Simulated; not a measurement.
**How well the gap of SrZrS3 (Pnma) can be computed**

Wanted: the gap of SrZrS3 (Pnma) by functionals, hybrids and G0W0, carried to the basis limit, with what remains uncertain.

Method: density functionals, hybrids, G0W0, plane waves, PAW.

Report form: the programs' logs are mostly left out.

In doubt: masses and optical values from hybrid runs of this build are listed as unsure (step 10), which bears on the screening that GW takes from such a start.

## (1) Starting point

Symmetry: Pnma, No. 62, orthorhombic system. Conventional cell: a = 8.504 Å, b = 3.820 Å, c = 13.917 Å, α = 90.00°, β = 90.00°, γ = 90.00°. Nearest to Sr lie 9 S at 3.03 to 3.75 Å. Nearest to Zr lie 6 S at 2.45 to 2.62 Å. Nearest to S lie 2 Zr at 2.56 Å and 3 Sr at 3.11 to 3.35 Å. Nearest to S lie 1 Zr at 2.45 Å and 4 Sr at 3.03 to 3.08 Å. S has 3 Zr at 2.58 to 2.62 Å and 2 Sr at 3.05 to 3.75 Å nearest. Farther neighbours and most contacts between anions are not listed.

Geometry: measured lattice cell, ions relaxed with LDA; the structure entry is the Materials Project's. The runs that relaxed it are not among those shown. The default PAW set here is soft_2. Its files were made with PBE.

## (2) LDA bands

The cheap functional maps the bands first; the places of the edges decide which points the dearer methods must see.

This step: DFT, LDA, plane waves, PAW.

Contents of input.yaml:

```yaml
crystal:
  lattice:
    - [8.504, 0.0, 0.0]
    - [0.0, 3.82, 0.0]
    - [0.0, 0.0, 13.917]
  atoms:
    - { symbol: Sr, position: [0.0639569383, 0.25, 0.1809669861] }
    - { symbol: Sr, position: [0.9360430617, 0.75, 0.8190330139] }
    - { symbol: Sr, position: [0.5639569383, 0.25, 0.3190330139] }
    - { symbol: Sr, position: [0.4360430617, 0.75, 0.6809669861] }
    - { symbol: Zr, position: [0.6733195468, 0.75, 0.0554089213] }
    - { symbol: Zr, position: [0.1733195468, 0.75, 0.4445910787] }
    - { symbol: Zr, position: [0.8266804532, 0.25, 0.5554089213] }
    - { symbol: Zr, position: [0.3266804532, 0.25, 0.9445910787] }
    - { symbol: S, position: [0.6626736242, 0.75, 0.4842720432] }
    - { symbol: S, position: [0.2073510717, 0.25, 0.7845789962] }
    - { symbol: S, position: [0.4866046753, 0.25, 0.1053468256] }
    - { symbol: S, position: [0.9866046753, 0.25, 0.3946531744] }
    - { symbol: S, position: [0.3373263758, 0.25, 0.5157279568] }
    - { symbol: S, position: [0.0133953247, 0.75, 0.6053468256] }
    - { symbol: S, position: [0.1626736242, 0.75, 0.0157279568] }
    - { symbol: S, position: [0.7073510717, 0.25, 0.7154210038] }
    - { symbol: S, position: [0.2926489283, 0.75, 0.2845789962] }
    - { symbol: S, position: [0.7926489283, 0.75, 0.2154210038] }
    - { symbol: S, position: [0.8373263758, 0.25, 0.9842720432] }
    - { symbol: S, position: [0.5133953247, 0.75, 0.8946531744] }
kpoints:
  mp_grid: { grid: [4, 6, 2] }
  band_path:
    path:
      - [[0.0, 0.0, 0.0], [0.5, 0.0, 0.0], [0.5, 0.5, 0.0], [0.0, 0.5, 0.0], [0.0, 0.0, 0.0], [0.0, 0.0, 0.5], [0.5, 0.0, 0.5], [0.5, 0.5, 0.5], [0.0, 0.5, 0.5], [0.0, 0.0, 0.5]]
      - [[0.5, 0.0, 0.0], [0.5, 0.0, 0.5]]
      - [[0.0, 0.5, 0.0], [0.0, 0.5, 0.5]]
      - [[0.5, 0.5, 0.0], [0.5, 0.5, 0.5]]
    npoints: 6
hamiltonian:
  xc: lda
scf:
  occupations: { method: fermi_dirac, width: 0.02 }
  n_extra_bands: 10
output:
  eigenvalues: true
```

Started as:

```bash
$ dft run input.yaml --threads 32 --pin off --max-ram 129024MiB --backend cuda --events-out ev --progress --plain --runs-dir out --devices 1 --max-vram 157GiB  # rebuilt from the run's record
```

Run time: 3.3 s. Hardware: 1 × NVIDIA GB200 with 32 threads of Arm Neoverse V2, shared host; peak memory 1.2 GiB.

This step gave:

```yaml
filled_bands: 80
gap: 0.3790 eV
valence_top_at: Γ
conduction_bottom_at: Γ
least_direct_gap: 0.3790 eV
```

The gap is direct, at Γ.

The electronic bands at the labelled points (eV, zero at the top of the highest nominally filled band):

```csv
point,band 77,band 78,band 79,band 80,band 81,band 82,band 83,band 84
Γ,-0.46,-0.45,-0.22,0.00,0.38,0.71,1.32,1.38
halfway,-0.61,-0.58,-0.46,-0.38,0.55,0.80,1.24,1.25
X,-0.83,-0.83,-0.78,-0.78,0.91,0.91,1.02,1.02
halfway,-0.87,-0.87,-0.72,-0.72,1.46,1.46,1.69,1.69
S,-1.34,-1.34,-1.34,-1.34,1.57,1.57,1.57,1.57
halfway,-1.23,-1.23,-1.20,-1.20,1.41,1.41,1.59,1.59
Y,-1.21,-1.21,-1.11,-1.11,1.30,1.30,1.57,1.57
halfway,-1.17,-0.98,-0.90,-0.73,1.41,1.44,1.81,1.84
Γ,-0.46,-0.45,-0.22,0.00,0.38,0.71,1.32,1.38
halfway,-0.59,-0.50,-0.20,-0.04,0.42,0.65,1.34,1.38
Z,-0.60,-0.60,-0.12,-0.12,0.53,0.53,1.37,1.37
halfway,-0.71,-0.71,-0.37,-0.37,0.66,0.66,1.25,1.25
U,-0.84,-0.84,-0.60,-0.60,0.96,0.96,0.98,0.98
halfway,-0.97,-0.97,-0.76,-0.76,1.53,1.53,1.58,1.58
R,-1.17,-1.17,-1.17,-1.17,1.53,1.53,1.53,1.53
halfway,-1.19,-1.19,-1.15,-1.15,1.45,1.45,1.49,1.49
T,-1.25,-1.25,-1.06,-1.06,1.39,1.39,1.42,1.42
halfway,-0.92,-0.92,-0.77,-0.77,1.41,1.41,1.82,1.82
Z,-0.60,-0.60,-0.12,-0.12,0.53,0.53,1.37,1.37
jump to X,-0.83,-0.83,-0.78,-0.78,0.91,0.91,1.02,1.02
halfway,-0.83,-0.83,-0.67,-0.67,0.93,0.93,1.01,1.01
U,-0.84,-0.84,-0.60,-0.60,0.96,0.96,0.98,0.98
jump to Y,-1.21,-1.21,-1.11,-1.11,1.30,1.30,1.57,1.57
halfway,-1.23,-1.23,-1.09,-1.09,1.33,1.33,1.51,1.51
T,-1.25,-1.25,-1.06,-1.06,1.39,1.39,1.42,1.42
jump to S,-1.34,-1.34,-1.34,-1.34,1.57,1.57,1.57,1.57
```

## (3) LDA+SOC

Spin-orbit coupling can split or shift the edges; a non-collinear run measures by how much.

This step: DFT, LDA with spin-orbit coupling, plane waves, PAW.

input.yaml: that of step 2 with these lines changed.

```diff
@@ -30,7 +30,11 @@
     path:
-      - [[0.0, 0.0, 0.0], [0.5, 0.0, 0.0], [0.5, 0.5, 0.0], [0.0, 0.5, 0.0], [0.0, 0.0, 0.0], [0.0, 0.0, 0.5], [0.5, 0.0, 0.5], [0.5, 0.5, 0.5], [0.0, 0.5, 0.5], [0.0, 0.0, 0.5]]
-      - [[0.5, 0.0, 0.0], [0.5, 0.0, 0.5]]
-      - [[0.0, 0.5, 0.0], [0.0, 0.5, 0.5]]
-      - [[0.5, 0.5, 0.0], [0.5, 0.5, 0.5]]
-    npoints: 6
+      - [0.0, 0.0, 0.0]
+      - [0.5, 0.0, 0.0]
+      - [0.5, 0.5, 0.0]
+      - [0.0, 0.5, 0.0]
+      - [0.0, 0.0, 0.5]
+      - [0.5, 0.0, 0.5]
+      - [0.5, 0.5, 0.5]
+      - [0.0, 0.5, 0.5]
+    npoints: 1
 hamiltonian:
@@ -39,3 +43,6 @@
   occupations: { method: fermi_dirac, width: 0.02 }
-  n_extra_bands: 10
+  n_extra_bands: 20
+magnetization:
+  noncollinear: true
+  spin_orbit: true
 output:
```

The job ended after 3.2 s (1 × NVIDIA GB200 with 32 threads; peak memory 2 GiB).

This step gave:

```yaml
gap: 0.3754 eV
valence_top_at: Γ
conduction_bottom_at: Γ
least_direct_gap: 0.3754 eV
```

The gap is that of LDA.

## (4) HSE06

The screened hybrid is the usual rung above semilocal functionals: a quarter of exact exchange, cut off beyond a few ångström.

This step: DFT, HSE06, plane waves, PAW.

input.yaml: that of step 3 with these lines changed.

```diff
@@ -27,3 +27,3 @@
 kpoints:
-  mp_grid: { grid: [4, 6, 2] }
+  mp_grid: { grid: [2, 4, 2] }
   band_path:
@@ -40,9 +40,6 @@
 hamiltonian:
-  xc: lda
+  xc: hse06
 scf:
-  occupations: { method: fermi_dirac, width: 0.02 }
-  n_extra_bands: 20
-magnetization:
-  noncollinear: true
-  spin_orbit: true
+  occupations: { method: fixed }
+  n_extra_bands: 10
 output:
```

Run time: 14 s. Hardware: 1 × NVIDIA GB200 with 32 threads; peak memory 2.8 GiB.

Numbers from this step:

```
gap                  : 1.300 eV
valence top at       : Γ
conduction bottom at : Γ
least direct gap     : 1.300 eV
```

The gap stands +0.92 eV against LDA.

## (5) PBE0

PBE0 keeps its quarter of exact exchange at all distances, which suits crystals with ε∞ near 4 best.

This step: DFT, PBE0, plane waves, PAW.

input.yaml: that of step 4 with these lines changed.

```diff
@@ -40,3 +40,3 @@
 hamiltonian:
-  xc: hse06
+  xc: pbe0
 scf:
```

Wall time 13 s (1 × NVIDIA GB200 with 32 threads); peak memory 2.8 GiB.

Numbers from this step:

* gap: 1.987 eV
* valence top at: Γ
* conduction bottom at: Γ
* least direct gap: 1.987 eV

The gap stands +1.61 eV against LDA.

## (6) Dielectric tensor

ε∞ sets how strongly the crystal screens. Perturbation theory gives it with local fields and without a sum over empty bands.

This step: dielectric response by perturbation theory, LDA, plane waves, PAW.

input.yaml: that of step 5 with these lines changed.

```diff
@@ -27,20 +27,7 @@
 kpoints:
-  mp_grid: { grid: [2, 4, 2] }
-  band_path:
-    path:
-      - [0.0, 0.0, 0.0]
-      - [0.5, 0.0, 0.0]
-      - [0.5, 0.5, 0.0]
-      - [0.0, 0.5, 0.0]
-      - [0.0, 0.0, 0.5]
-      - [0.5, 0.0, 0.5]
-      - [0.5, 0.5, 0.5]
-      - [0.0, 0.5, 0.5]
-    npoints: 1
+  mp_grid: { grid: [4, 6, 2] }
 hamiltonian:
-  xc: pbe0
+  xc: lda
 scf:
   occupations: { method: fixed }
-  n_extra_bands: 10
-output:
-  eigenvalues: true
+dielectric: {}
```

The job ended after 14 s (1 × NVIDIA GB200 with 32 threads; peak memory 8.4 GiB; 3.5 min of CPU time).

Numbers from this step:

```yaml
stated_error_of_eps_infinity: 0.058
```

One over ε∞ averages 0.12, well under the quarter of exact exchange in PBE0, which by this rule of thumb may open the gap too far, though a start with so narrow a gap overstates ε∞.

High-frequency dielectric tensor:

```
7.56 0.00 0.00
0.00 9.70 0.00
0.00 0.00 7.45
```

## (7) G0W0, 2×4×2 mesh, 221 empty bands, screening to 36 eV

G0W0 replaces the xc potential by the self-energy, built once from these orbitals. Only a window of levels is corrected, while the sums run over the empty bands that the input names.

This step: G0W0 on LDA, plane waves, PAW.

input.yaml: that of step 6 with these lines changed.

```diff
@@ -27,3 +27,3 @@
 kpoints:
-  mp_grid: { grid: [4, 6, 2] }
+  mp_grid: { grid: [2, 4, 2] }
 hamiltonian:
@@ -32,2 +32,7 @@
   occupations: { method: fixed }
-dielectric: {}
+gw:
+  n_empty_bands: 221
+  ecut_chi: 36
+  qp_bands: [v2, c2]
+  qp_kpoints: band_edges
+  screening: { model: contour_deformation }
```

Elapsed: 8.2 s, on 1 × NVIDIA GB200 with 32 threads; peak memory 2.1 GiB; 22 s of CPU time.

Numbers from this step:

```
bands summed                                 : 301
RPA ε∞ on this mesh (eigenvalues)            : 7.251, 7.542, 10.70
plane waves in the screening matrix          : 207
G0W0 gap on the mesh                         : 1.178 eV
k of the valence top                         : 0, 0, 0
k of the conduction bottom                   : 0, 0, 0
starting gap on the mesh                     : 0.3730 eV
least direct G0W0 gap on the computed points : 1.178 eV
```

The gap on the mesh goes from 0.37 eV to 1.18 eV, a correction of +0.80 eV. Between the two edge states, bare exchange in place of the xc potential would open the gap by 6.86 eV, and correlation takes back 6.05 eV.

## (8) G0W0, 2×4×2 mesh, 627 empty bands, screening to 72 eV

Bands and screening cutoff are moved together, since each hides the error of the other.

input.yaml: that of step 7 with these lines changed.

```diff
@@ -33,4 +33,4 @@
 gw:
-  n_empty_bands: 221
-  ecut_chi: 36
+  n_empty_bands: 627
+  ecut_chi: 72
   qp_bands: [v2, c2]
```

Wall time 18 s (1 × NVIDIA GB200 with 32 threads); peak memory 3.8 GiB.

This step gave:

- bands summed: 707
- RPA ε∞ on this mesh (eigenvalues): 7.171, 7.464, 10.57
- plane waves in the screening matrix: 641
- G0W0 gap on the mesh: 1.222 eV
- k of the valence top: 0, 0, 0
- k of the conduction bottom: 0, 0, 0
- starting gap on the mesh: 0.3730 eV
- least direct G0W0 gap on the computed points: 1.222 eV

Against the run with 2×4×2 mesh, 221 empty bands, screening to 36 eV, the gap moves by +0.04 eV.

## (9) G0W0, 2×4×2 mesh, 1349 empty bands, screening to 120 eV

input.yaml: that of step 8 with these lines changed.

```diff
@@ -33,4 +33,4 @@
 gw:
-  n_empty_bands: 627
-  ecut_chi: 72
+  n_empty_bands: 1349
+  ecut_chi: 120.0
   qp_bands: [v2, c2]
```

Elapsed: 51 s, on 1 × NVIDIA GB200 with 32 threads; peak memory 7.6 GiB; 2.9 min of CPU time.

Numbers from this step:

```yaml
bands_summed: 1429
rpa_eps_infinity_on_this_mesh_eigenvalues: 7.158, 7.453, 10.56
plane_waves_in_the_screening_matrix: 1349
q_points_in_the_mesh: 16
g0w0_gap_on_the_mesh: 1.332 eV
k_of_the_valence_top: 0, 0, 0
k_of_the_conduction_bottom: 0, 0, 0
starting_gap_on_the_mesh: 0.3730 eV
z_at_the_valence_top: 0.7396
z_at_the_conduction_bottom: 0.7616
least_direct_g0w0_gap_on_the_computed_points: 1.332 eV
```

Against the run with 2×4×2 mesh, 627 empty bands, screening to 72 eV, the gap moves by +0.11 eV.

Limits: finite bands, cutoff and mesh; no spin-orbit coupling; coarse k mesh. v1 is the top filled band, c1 the lowest empty one. Levels before and after the correction, in eV, zero at the valence-band top of each column:

```csv
,conduction bottom,valence top
Kohn-Sham,0.37,0.00
G0W0,1.33,0.00
```

```csv
,level,occupation,energy (eV)
Kohn-Sham,Γ v2,2,-0.224
Kohn-Sham,Γ v1,2,0.000
Kohn-Sham,Γ c1,0,0.373
Kohn-Sham,Γ c2,0,0.703
G0W0,Γ v2,2,-0.228
G0W0,Γ v1,2,0.000
G0W0,Γ c1,0,1.332
G0W0,Γ c2,0,1.646
```

How the two edges are built up, in eV (the quasiparticle level is the starting level plus Σx plus Σc less Vxc):

```csv
run,edge,start,Σx,Σc,Vxc,Z,QP
301 bands,valence top,7.93,-18.03,2.34,-16.02,0.76,8.26
301 bands,conduction bottom,8.30,-8.65,-3.71,-13.50,0.77,9.44
707 bands,valence top,7.93,-18.03,1.92,-16.02,0.74,7.85
707 bands,conduction bottom,8.30,-8.65,-4.09,-13.50,0.76,9.07
1429 bands,valence top,7.93,-18.03,1.65,-16.02,0.74,7.57
1429 bands,conduction bottom,8.30,-8.65,-4.25,-13.50,0.76,8.90
```

## (10) G0W0@HSE06, 2×4×2 mesh, 627 empty bands, screening to 72 eV

The same correction from a different start measures what one shot leaves open. Bands and cutoff differ from the step before, so it is read against an earlier run that matches them.

This step: G0W0 on HSE06, plane waves, PAW.

input.yaml: that of step 9 with these lines changed.

```diff
@@ -29,3 +29,3 @@
 hamiltonian:
-  xc: lda
+  xc: hse06
 scf:
@@ -33,4 +33,4 @@
 gw:
-  n_empty_bands: 1349
-  ecut_chi: 120.0
+  n_empty_bands: 627
+  ecut_chi: 72
   qp_bands: [v2, c2]
```

It took 73 s on 1 × NVIDIA GB200 with 32 threads; peak memory 4.6 GiB; 4.6 min of CPU time.

This step gave:

```
bands summed                                 : 707
RPA ε∞ on this mesh (eigenvalues)            : 5.255, 5.337, 6.695
plane waves in the screening matrix          : 641
G0W0 gap on the mesh                         : 1.570 eV
k of the valence top                         : 0, 0, 0
k of the conduction bottom                   : 0, 0, 0
starting gap on the mesh                     : 1.300 eV
least direct G0W0 gap on the computed points : 1.570 eV
```

Against the run with 2×4×2 mesh, 627 empty bands, screening to 72 eV on LDA, the gap moves by +0.35 eV, while the start moved by +0.93 eV.

(Continued in part 2 of 2.)

[Paths, hosts, dates, memory and timing lines, banners, echoed tables and standing remarks are left out of the program output.]

[Logs are printed without paths, hosts, clocks, repeated set-up lines and the standing remarks that a program may print on its own settings, such as how far it seeks lower states.]

[Runs of the session that timed out or met a known fault of the program may be left out.]

[Cells called generated may have been cut or substituted from an entry of the Crystallography Open Database or the Materials Project.]

[Hosts, paths, dates, database ids (printed as entryN), source tags and the programs' standing remarks are cut or masked in the printed files.]
